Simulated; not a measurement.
## Charge state −1 of V_F in KZnF3 (Pm-3m)

One charge state (−1) of a vacancy in KZnF3 (Pm-3m), run in a cell of 40 host atoms with 1 F taken out.

Calculated with an electronic-structure code; plane-wave PAW DFT, r2SCAN and LDA; relaxation and single points of a defect supercell at fixed charge in a uniform background.

### Step 1. The structure

The cell holds 39 atoms: 8 K, 8 Zn and 23 F. Cell: a = 8.094 Å, b = 8.094 Å, c = 8.094 Å, α = 90.0°, β = 90.0°, γ = 90.0°. It derives from KZnF3 (space group Pm-3m). Nearest the centre at fractional (0.250, 0.500, 0.250): Zn2 at 2.02 Å, Zn12 at 2.02 Å, F13 at 2.86 Å, F3 at 2.86 Å, F10 at 2.86 Å, K11 at 2.86 Å, F5 at 2.86 Å, K15 at 2.86 Å. The cell carries charge −1.

Structure file:

```xyz
39
Lattice="8.0936 0.0000 0.0000 0.0000 8.0936 0.0000 0.0000 0.0000 8.0936" Properties=species:S:1:pos:R:3 pbc="T T T"
K     0.0000    0.0000    0.0000
Zn    2.0234    2.0234    2.0234
F     0.0000    2.0234    2.0234
F     2.0234    0.0000    2.0234
F     2.0234    2.0234    0.0000
K     0.0000    0.0000    4.0468
Zn    2.0234    2.0234    6.0702
F     0.0000    2.0234    6.0702
F     2.0234    0.0000    6.0702
F     2.0234    2.0234    4.0468
K     0.0000    4.0468    0.0000
Zn    2.0234    6.0702    2.0234
F     0.0000    6.0702    2.0234
F     2.0234    6.0702    0.0000
K     0.0000    4.0468    4.0468
Zn    2.0234    6.0702    6.0702
F     0.0000    6.0702    6.0702
F     2.0234    4.0468    6.0702
F     2.0234    6.0702    4.0468
K     4.0468    0.0000    0.0000
Zn    6.0702    2.0234    2.0234
F     4.0468    2.0234    2.0234
F     6.0702    0.0000    2.0234
F     6.0702    2.0234    0.0000
K     4.0468    0.0000    4.0468
Zn    6.0702    2.0234    6.0702
F     4.0468    2.0234    6.0702
F     6.0702    0.0000    6.0702
F     6.0702    2.0234    4.0468
K     4.0468    4.0468    0.0000
Zn    6.0702    6.0702    2.0234
F     4.0468    6.0702    2.0234
F     6.0702    4.0468    2.0234
F     6.0702    6.0702    0.0000
K     4.0468    4.0468    4.0468
Zn    6.0702    6.0702    6.0702
F     4.0468    6.0702    6.0702
F     6.0702    4.0468    6.0702
F     6.0702    6.0702    4.0468
```

The host's dielectric constants go in as inputs: 2.43 for the electrons alone, 9.81 with the ions, computed on the host (DFPT, PBEsol).

The cell's shortest repeat is 8.1 Å.

### Step 2. Geometry, r2SCAN

Random displacements of about 0.05 Å break the site symmetry at the start, so that the relaxation can reach a distorted minimum if there is one. Forces are taken at the zone centre alone. The cell holds 1 electron more than the neutral one, with a uniform background that keeps it neutral on the whole.

qm1.relax/input.yaml reads:

```yaml
crystal:
  lattice:
    - [4.04680842, 0.0, 0.0]
    - [0.0, 4.04680842, 0.0]
    - [0.0, 0.0, 4.04680842]
  atoms:
    - { symbol: K, position: [0.0, 0.0, 0.0] }
    - { symbol: Zn, position: [0.5, 0.5, 0.5] }
    - { symbol: F, position: [0.0, 0.5, 0.5] }
    - { symbol: F, position: [0.5, 0.0, 0.5] }
    - { symbol: F, position: [0.5, 0.5, 0.0] }
  supercell: [2, 2, 2]
  defects: [{ vacancy: 13 }]
total_charge: -1
basis:
  ecutwfc: 500
  xc_grid: 2
hamiltonian:
  xc: r2scan
kpoints:
  mp_grid: { grid: [1, 1, 1] }
scf:
  occupations: { method: fixed }
  max_iter: 100
output:
  forces: true
  charged_corrections: { epsilon: 2.43, static_epsilon: 9.81 }
relax:
  f_tol: 0.02
  max_steps: 80
  random_displacement: { amplitude: 0.05, seed: 4531 }
checkpoint:
  write: "../qm1.relax.run"
  compress: false
  write_wavefunctions: true
  write_every: 100000
```

The run is started by

```bash
> dft run input.yaml --threads 4 --pin off --max-ram 6594MiB --backend cpu --events-out ev --progress --plain --runs-dir out
```

Numbers of over 12 decimals in the logs are rounded to 6 here.

Output:

```text
[... repeated set-up lines and file paths are left out, and long positions are rounded to six places ...]
Engine: dft, aarch64-unknown-linux-gnu
Pseudopotentials: kind: paw
Pseudopotential: K, paw, valence charge 9, recommended cutoff 500 eV (meta_gga), K.paw
Pseudopotential: Zn, paw, valence charge 12, recommended cutoff 500 eV (meta_gga), Zn.paw
Pseudopotential: F, paw, valence charge 7, recommended cutoff 500 eV (meta_gga), F.paw
Functional definition: r2SCAN
  parameter k0 = 0.174
  parameter k1 = 0.065
  parameter a1 = 4.9479
  exchange = r2scan_x(k0 = k0, k1 = k1, a1 = a1)
  correlation = r2scan_c
Crystal: 39 atoms, lattice volume = 530.186 Å³
Basis set: ecut = 500 eV, 13397 PW (Γ), exchange–correlation on 120×120×120 points (8 copies of the dense FFT grid, shifted against one another)
Bands: 204, of which v1, the nominal top of the filled ones, is band 165 counted from 1 (164 counted from 0)
Symmetry: 1 space group operations
k-points: 1
Non-local potential: K, projectors of the file, l = 0: 3, l = 1: 2, l = 2: 2
Non-local potential: Zn, projectors of the file, l = 0: 2, l = 1: 2, l = 2: 3, l = 3: 1
Non-local potential: F, projectors of the file, l = 0: 2, l = 1: 2, l = 2: 1
PAW form: soft (Blöchl's): semilocal exchange-correlation on the pseudo side does not see the compensation charge
PAW frozen core: K, regenerated for the run's functional (the file was generated under x = pbe(κ = 0.804, μ = 0.219515), c = pbe(β = 0.066725))
PAW frozen core: Zn, regenerated for the run's functional (the file was generated under x = pbe(κ = 0.804, μ = 0.219515), c = pbe(β = 0.066725))
PAW frozen core: F, regenerated for the run's functional (the file was generated under x = pbe(κ = 0.804, μ = 0.219515), c = pbe(β = 0.066725))
PAW one-centre angular grid: K, 302 points (default); XC on 160 Gauss nodes
PAW one-centre angular grid: Zn, 590 points (default); XC on 261 of its mesh's 2673 points in the sphere
PAW one-centre angular grid: F, 302 points (default); XC on 160 Gauss nodes
Initial density: superposition of atomic densities (neutral atoms scaled as one to the charged cell's electrons: chi_scale 0, normalization atom), corrected by the library's trained network
Initial wavefunctions: pseudopotential atomic-orbital guess
Functional: x = r2scan, c = r2scan; τ floored in thin density (d = 2e-4 eV/Å³)
SCF iter   1: F=—  HF=-57602.438703 eV  |F-HF|=—  |Δ(HF+E_count)|=         —  Δρ=9.66e-3  dr2=1.49e0  dr2_τ=5.42e-1  ethr=1.77e-3  ⟨swp⟩=4.0  Hψ=635  notcnv=0  defer=36
preconditioner: auto → Resta (q_TF=auto, 2.521 Å⁻¹)  ε∞=3.7  [insulator: Δε(μ)=2.383 eV  Ē_g=17.326 eV  n_scr=146 (ndim 8)  ℏωp=28.6 eV  f_vac=0.052  ε∞_Penn≈3.7]
SCF iter   2: F=—  HF=-57602.760975 eV  |F-HF|=—  |Δ(HF+E_count)|=   3.22e-1  Δρ=4.80e-3  dr2=3.97e-1  dr2_τ=4.93e-3  ethr=4.52e-4  ⟨swp⟩=3.0  Hψ=292  notcnv=0  defer=37
SCF iter   3: F=—  HF=-57602.711338 eV  |F-HF|=—  |Δ(HF+E_count)|=   4.96e-2  Δρ=3.76e-3  dr2=4.68e-2  dr2_τ=3.28e-3  ethr=1.20e-4  ⟨swp⟩=3.0  Hψ=309  notcnv=0  defer=37
SCF iter   4: F=—  HF=-57602.690451 eV  |F-HF|=—  |Δ(HF+E_count)|=   2.09e-2  Δρ=8.36e-4  dr2=4.15e-3  dr2_τ=2.43e-4  ethr=1.42e-5  ⟨swp⟩=3.0  Hψ=333  notcnv=0  defer=37
SCF iter   5: F=—  HF=-57602.690369 eV  |F-HF|=—  |Δ(HF+E_count)|=   8.21e-5  Δρ=5.48e-4  dr2=1.42e-3  dr2_τ=8.76e-5  ethr=1.26e-6  ⟨swp⟩=2.0  Hψ=303  notcnv=0  defer=37
SCF iter   6: F=—  HF=-57602.690134 eV  |F-HF|=—  |Δ(HF+E_count)|=   2.34e-4  Δρ=1.25e-4  dr2=1.23e-4  dr2_τ=5.25e-6  ethr=4.30e-7  ⟨swp⟩=2.0  Hψ=318  notcnv=0  defer=37
SCF iter   7: F=—  HF=-57602.690176 eV  |F-HF|=—  |Δ(HF+E_count)|=   4.14e-5  Δρ=7.88e-5  dr2=1.95e-5  dr2_τ=5.28e-7  ethr=3.74e-8  ⟨swp⟩=2.0  Hψ=304  notcnv=0  defer=37
SCF iter   8: F=-57602.690170 eV  HF=-57602.690176 eV  |F-HF|=6.01e-6  |Δ(HF+E_count)|=   1.66e-7  Δρ=2.37e-5  dr2=4.11e-6  dr2_τ=1.73e-7  ethr=3.03e-9  ⟨swp⟩=5.0  Hψ=802  notcnv=0
SCF 1 converged in 8 iterations: F = -57602.690170 eV  dr2 = 4.11e-6
  greatest PAW one-centre occupation: 0.993 electrons in one spin orbital (limit 2), on the Zn atom at site 25 (counted from 0), in its partial waves of l = 2
relax step   1: F+E_penalty+E_count = -57602.69017007 eV  Δ(F+E_penalty+E_count) = +0.000e0 eV  max|allowed force component| = 9.260e-1 eV/Å  Δτ_max = 0.0000 Å  (8 SCF iters, dr2 threshold 1.00e-5 eV, accepted)
[... the SCF cycles and remarks between the steps are left out from here to the last step ...]
relax step   2: F+E_penalty+E_count = -57602.89568256 eV  Δ(F+E_penalty+E_count) = -2.055e-1 eV  max|allowed force component| = 6.657e-1 eV/Å  Δτ_max = 0.1760 Å  (7 SCF iters, dr2 threshold 5.36e-5 eV, accepted)
relax step   3: F+E_penalty+E_count = -57603.13068486 eV  Δ(F+E_penalty+E_count) = -2.350e-1 eV  max|allowed force component| = 4.854e-1 eV/Å  Δτ_max = 0.1035 Å  (7 SCF iters, dr2 threshold 2.77e-5 eV, accepted)
relax step   4: F+E_penalty+E_count = -57603.24703014 eV  Δ(F+E_penalty+E_count) = -1.163e-1 eV  max|allowed force component| = 4.218e-1 eV/Å  Δτ_max = 0.0660 Å  (6 SCF iters, dr2 threshold 1.00e-4 eV, accepted)
relax step   5: F+E_penalty+E_count = -57603.40934732 eV  Δ(F+E_penalty+E_count) = -1.623e-1 eV  max|allowed force component| = 4.108e-1 eV/Å  Δτ_max = 0.1950 Å  (7 SCF iters, dr2 threshold 9.46e-5 eV, accepted)
relax step   6: F+E_penalty+E_count = -57603.59311688 eV  Δ(F+E_penalty+E_count) = -1.838e-1 eV  max|allowed force component| = 3.365e-1 eV/Å  Δτ_max = 0.1940 Å  (7 SCF iters, dr2 threshold 1.00e-4 eV, accepted)
relax step   7: F+E_penalty+E_count = -57603.71956620 eV  Δ(F+E_penalty+E_count) = -1.264e-1 eV  max|allowed force component| = 3.005e-1 eV/Å  Δτ_max = 0.1903 Å  (7 SCF iters, dr2 threshold 7.59e-5 eV, accepted)
relax step   8: F+E_penalty+E_count = -57603.79012688 eV  Δ(F+E_penalty+E_count) = -7.056e-2 eV  max|allowed force component| = 2.807e-1 eV/Å  Δτ_max = 0.2000 Å  (7 SCF iters, dr2 threshold 6.06e-5 eV, accepted)
relax step   9: F+E_penalty+E_count = -57603.87927165 eV  Δ(F+E_penalty+E_count) = -8.914e-2 eV  max|allowed force component| = 2.078e-1 eV/Å  Δτ_max = 0.1970 Å  (6 SCF iters, dr2 threshold 6.29e-5 eV, accepted)
relax step  10: F+E_penalty+E_count = -57603.79223115 eV  Δ(F+E_penalty+E_count) = +8.704e-2 eV  max|allowed force component| = 1.308e0 eV/Å  Δτ_max = 0.1619 Å  (7 SCF iters, dr2 threshold 2.36e-5 eV, rejected (line search))
relax step  11: F+E_penalty+E_count = -57603.91617929 eV  Δ(F+E_penalty+E_count) = -3.691e-2 eV  max|allowed force component| = 2.937e-2 eV/Å  Δτ_max = 0.0586 Å  (9 SCF iters, accepted)
[...]
NSCF: frozen V_eff on 1 k-points
the band table was solved once a step of the walk had ended and its energy, with any forces and stress, was formed, with the checks that follow a solve (908 applications of the Hamiltonian). They found nothing against the state; [...]
iter 1 solved again at ethr=1.77e-11 eV; its pass at ethr=3.10e-3 eV (dr2=5.83e-8 eV) is discarded
SCF iter   1: F=—  HF=-57603.917578 eV  |F-HF|=—  |Δ(HF+E_count)|=         —  Δρ=3.44e-6  dr2=5.84e-8  dr2_τ=3.72e-9  ethr=1.77e-11  ⟨swp⟩=1.0  Hψ=568  notcnv=0
SCF iter   2: F=-57603.917578 eV  HF=-57603.917578 eV  |F-HF|=1.74e-9  |Δ(HF+E_count)|=   1.40e-9  Δρ=1.71e-6  dr2=2.12e-8  dr2_τ=1.11e-9  ethr=1.77e-11  ⟨swp⟩=5.0  Hψ=638  notcnv=0
SCF 13 converged in 2 iterations: F = -57603.917578 eV  dr2 = 2.12e-8
NSCF: frozen V_eff on 1 k-points
the band table was solved once a step of the walk had ended and its energy, with any forces and stress, was formed, with the checks that follow a solve (660 applications of the Hamiltonian). They found nothing against the state; [...]
SCF converged after 2 iterations
Free energy (F): -57603.917578 eV
Harris-Foulkes:  -57603.917578 eV  (|F-HF|=1.74e-9)
Internal energy: -57603.917578 eV  (E = F + TS)
E sigma→0 (E₀):  -57603.917578 eV
Fermi energy:    5.441278 eV
--- Per-component energies (eV) ---
  E_band       = -1446.783396
  E_kinetic    = 7887.049790
  E_local      = -32139.725002  (includes V_loc(G=0)·N_el)
  E_nonlocal   = 6792.799057
  E_hartree    = 12745.769558
  E_xc         = -3892.633772
  E_vxc        = -4599.770909  (∫ρ·V_xc dr)
  E_paw        = -25836.110062  (= ΣΔE_a)
  E_vpaw       = -5186.095883  (= ΣTr[D̂ρ^β])
  E_aug_tail   = 0.024031  (compensation charges beyond the density's cutoff)
  E_vtau       = 307.396934  (kinetic-family band-sum trace: ∫τ·v_τ [+ j·A + Jᵃ·Aᵃ] dr)
  E_ewald      = -23157.338743
  E_core_change = -3.752436  (= ΣΔE_core)
  E_smearing   = -0.000000  (= −TS)
  E_closure    = -0.000000  (closes the sum)
  E_deformation_potential = -13.483603  (in the stress; not in F)
  Σ components = -57603.917578   (vs F -57603.917578, Δ=0.00e0)
--- Forces (eV/Å), atoms counted from 1 ---
  atom   1  K      0.00084813    -0.00155590    -0.00049670
  atom   2  Zn     0.00059964     0.00342307     0.00117475
  atom   3  F      0.00004649    -0.00251531     0.00087085
  atom   4  F      0.00088986     0.00168276    -0.00309378
  atom   5  F     -0.00027753    -0.00147990    -0.00119776
  atom   6  K     -0.00040246    -0.00193450     0.00009219
  atom   7  Zn     0.00001568     0.00543055    -0.00005100
  atom   8  F      0.00043866    -0.00306500     0.00101560
  atom   9  F      0.00005785    -0.00085195     0.00144480
  atom  10  F     -0.00002344    -0.00248431     0.00007448
  atom  11  K      0.00045483    -0.00187987     0.00070958
  atom  12  Zn    -0.00018655     0.00155389    -0.00160495
  atom  13  F      0.00199729     0.00037114     0.00085241
  atom  14  F      0.00033045     0.00240229     0.00062203
  atom  15  K      0.00061915     0.00009270    -0.00045630
  atom  16  Zn     0.00010228    -0.00203314    -0.00538217
  atom  17  F      0.00153091     0.00094989     0.00084633
  atom  18  F     -0.00058365     0.00157581     0.00165430
  atom  19  F     -0.00105255     0.00163449     0.00098411
  atom  20  K     -0.00156169    -0.00181053     0.00022822
  atom  21  Zn    -0.00009014     0.00453201    -0.00034678
  atom  22  F      0.00084715    -0.00228145     0.00064199
  atom  23  F      0.00007341    -0.00219957    -0.00020564
  atom  24  F     -0.00038534    -0.00123821     0.00029543
  atom  25  K      0.00009760    -0.00137409    -0.00044518
  atom  26  Zn     0.00031627     0.00449571    -0.00041490
  atom  27  F      0.00030581    -0.00279201     0.00071939
  atom  28  F      0.00005395     0.00221309     0.00024962
  atom  29  F     -0.00042299    -0.00275652    -0.00110095
  atom  30  K      0.00042493    -0.00252071    -0.00015397
  atom  31  Zn    -0.00039791     0.00045017     0.00066579
  atom  32  F      0.00007121     0.00152740     0.00030852
  atom  33  F      0.00020175     0.00080341     0.00038960
  atom  34  F     -0.00044931     0.00022493     0.00101969
  atom  35  K     -0.00013965    -0.00114007     0.00095311
  atom  36  Zn     0.00006145    -0.00378720    -0.00183097
  atom  37  F     -0.00023460     0.00095905     0.00092732
  atom  38  F     -0.00026624     0.00200028     0.00141286
  atom  39  F      0.00031999     0.00102849    -0.00246871
  max |Σ_I F_I| component: 4.23e-3 eV/Å
--- Charged-cell corrections in eV (Makov–Payne, q = -1.000 e, ε = 9.810) ---
  F (periodic)     = -57603.917578  (uncorrected; the corrections below are reported, never added to it)
  E_corr1          = +0.257285  (monopole, q²α_M/2εL)
  F Makov-Payne    = -57603.660293  (F + E_corr1; no measured alignment; for a localised charge, not one spread in a band: unchecked)
  no potential alignment in this run, which stands beside a crystal: run the host's input off dft write-host-input, and read the two finished runs by dft place-levels (neither reads a slab, a wire or a sheet, whose cell leaves a vacuum)
--- Band table (eV) ---
  k-point 0: bands = ["-24.5915", "-24.5680", "-24.5678", "-24.5512", [... 196 left out ...] "15.5701", "15.5706", "15.5849", "15.6774"]
--- Relaxed structure (12 steps of the walk, 11 accepted, 0 SCFs on fresh bases) ---
  F+E_penalty+E_count = -57603.91757795 eV   max|allowed force component| = 5.501e-3 eV/Å
  atoms:
    - { symbol: K, position: [0.020162, -0.001118, 0.019804] }
    - { symbol: Zn, position: [0.250358, 0.311847, 0.249932] }
    - { symbol: F, position: [-0.009155, 0.263282, 0.249564] }
    - { symbol: F, position: [0.250339, 0.058891, 0.250143] }
    - { symbol: F, position: [0.250707, 0.263101, -0.009527] }
    - { symbol: K, position: [0.020133, -0.001137, 0.480275] }
    - { symbol: Zn, position: [0.250455, 0.251276, 0.749957] }
    - { symbol: F, position: [-0.001931, 0.250460, 0.750152] }
    - { symbol: F, position: [0.250276, -0.001991, 0.749854] }
    - { symbol: F, position: [0.250198, 0.263338, 0.509458] }
    - { symbol: K, position: [-0.011459, 0.499135, -0.011899] }
    - { symbol: Zn, position: [0.250430, 0.629723, 0.250047] }
    - { symbol: F, position: [0.002186, 0.741020, 0.249962] }
    - { symbol: F, position: [0.250392, 0.740966, 0.001787] }
    - { symbol: K, position: [-0.011391, 0.499027, 0.511827] }
    - { symbol: Zn, position: [0.250497, 0.749015, 0.750040] }
    - { symbol: F, position: [-0.000551, 0.749424, 0.749815] }
    - { symbol: F, position: [0.250757, 0.503018, 0.749979] }
    - { symbol: F, position: [0.250589, 0.740899, 0.498116] }
    - { symbol: K, position: [0.480732, -0.001068, 0.019758] }
    - { symbol: Zn, position: [0.750335, 0.251302, 0.249873] }
    - { symbol: F, position: [0.509838, 0.263249, 0.250074] }
    - { symbol: F, position: [0.750332, -0.001953, 0.250516] }
    - { symbol: F, position: [0.750181, 0.249384, -0.002589] }
    - { symbol: K, position: [0.480676, -0.001142, 0.480301] }
    - { symbol: Zn, position: [0.750498, 0.243403, 0.749837] }
    - { symbol: F, position: [0.502894, 0.249975, 0.749649] }
    - { symbol: F, position: [0.750890, -0.000996, 0.748645] }
    - { symbol: F, position: [0.750705, 0.250954, 0.502259] }
    - { symbol: K, position: [0.512295, 0.499184, -0.011938] }
    - { symbol: Zn, position: [0.750419, 0.749014, 0.249887] }
    - { symbol: F, position: [0.498611, 0.740955, 0.249820] }
    - { symbol: F, position: [0.750348, 0.503032, 0.249034] }
    - { symbol: F, position: [0.750579, 0.750467, -0.001242] }
    - { symbol: K, position: [0.512296, 0.499095, 0.511806] }
    - { symbol: Zn, position: [0.750537, 0.755730, 0.749857] }
    - { symbol: F, position: [0.501585, 0.749909, 0.749999] }
    - { symbol: F, position: [0.750361, 0.500928, 0.750329] }
    - { symbol: F, position: [0.750378, 0.748910, 0.500942] }
```

The job ended after 56 s (4 threads of Arm Neoverse V2, shared host; peak memory 0.86 GiB).

Step by step:

| step | energy less that of the first step (eV) | largest force component (eV/Å) |
| --- | --- | --- |
| 1 | 0.0000 | 0.9260 |
| 2 | -0.2055 | 0.6657 |
| 3 | -0.4405 | 0.4854 |
| 4 | -0.5569 | 0.4218 |
| 5 | -0.7192 | 0.4108 |
| 6 | -0.9029 | 0.3365 |
| 7 | -1.0294 | 0.3005 |
| 8 | -1.1000 | 0.2807 |
| 9 | -1.1891 | 0.2078 |
| 10 | -1.1021 | 1.3082 |
| 11 | -1.2260 | 0.0294 |
| 12 | -1.2274 | 0.0055 |

Relaxation step 10 was tried and not accepted.

The atoms that moved most (Å, from the sites as typed, ahead of the random displacement, the mean shift of all atoms taken out):

| atom | dx | dy | dz | length |
| --- | --- | --- | --- | --- |
| Zn12 | 0.000 | -0.976 | 0.001 | 0.976 |
| Zn2 | -0.001 | 0.498 | 0.000 | 0.498 |
| F4 | -0.001 | 0.474 | 0.002 | 0.474 |
| K1 | 0.160 | -0.011 | 0.161 | 0.227 |
| K20 | -0.160 | -0.011 | 0.161 | 0.227 |
| K25 | -0.160 | -0.011 | -0.159 | 0.226 |
| K6 | 0.159 | -0.011 | -0.159 | 0.225 |
| K15 | -0.096 | -0.010 | 0.097 | 0.136 |

Final coordinates:

```xyz
39
Lattice="8.0936 0.0000 0.0000 0.0000 8.0936 0.0000 0.0000 0.0000 8.0936" Properties=species:S:1:pos:R:3 pbc="T T T"
K     0.1632   -0.0090    0.1603
Zn    2.0263    2.5240    2.0229
F    -0.0741    2.1309    2.0199
F     2.0261    0.4766    2.0246
F     2.0291    2.1294   -0.0771
K     0.1629   -0.0092    3.8872
Zn    2.0271    2.0337    6.0699
F    -0.0156    2.0271    6.0714
F     2.0256   -0.0161    6.0690
F     2.0250    2.1314    4.1234
K    -0.0927    4.0398   -0.0963
Zn    2.0269    5.0967    2.0238
F     0.0177    5.9975    2.0231
F     2.0266    5.9971    0.0145
K    -0.0922    4.0389    4.1425
Zn    2.0274    6.0622    6.0705
F    -0.0045    6.0656    6.0687
F     2.0295    4.0712    6.0700
F     2.0282    5.9965    4.0316
K     3.8909   -0.0086    0.1599
Zn    6.0729    2.0339    2.0224
F     4.1264    2.1306    2.0240
F     6.0729   -0.0158    2.0276
F     6.0717    2.0184   -0.0210
K     3.8904   -0.0092    3.8874
Zn    6.0742    1.9700    6.0689
F     4.0702    2.0232    6.0674
F     6.0774   -0.0081    6.0592
F     6.0759    2.0311    4.0651
K     4.1463    4.0402   -0.0966
Zn    6.0736    6.0622    2.0225
F     4.0356    5.9970    2.0219
F     6.0730    4.0713    2.0156
F     6.0749    6.0740   -0.0100
K     4.1463    4.0395    4.1424
Zn    6.0746    6.1166    6.0691
F     4.0596    6.0695    6.0702
F     6.0731    4.0543    6.0729
F     6.0733    6.0614    4.0544
```

The largest force component ends at 0.0055 eV/Å, within the tolerance of 0.02 eV/Å. The energy fell by 1.23 eV, counted from the randomly displaced start.

Neighbours of the ideal centre at the end:

| atom | distance (Å) |
| --- | --- |
| Zn12 | 1.050 |
| Zn2 | 1.523 |
| F13 | 2.798 |
| F19 | 2.799 |
| F14 | 2.800 |
| F32 | 2.802 |
| F3 | 2.841 |
| F10 | 2.842 |
| F5 | 2.844 |
| F22 | 2.845 |

(Part 1 of 2 ends here.)

[Logs are printed without paths, hosts, clocks, repeated set-up lines and the standing remarks that a program may print on its own settings, such as how far it seeks lower states.]

[Hosts, paths, dates, database ids (printed as entryN), source tags and the programs' standing remarks are cut or masked in the printed files.]

[A defect's name tells the site on which it was built; relaxed atoms can leave that site.]

[For some hosts the program warned that the k-mesh of the response run may be too coarse for force constants and the static dielectric constant; such warnings are not shown here.]
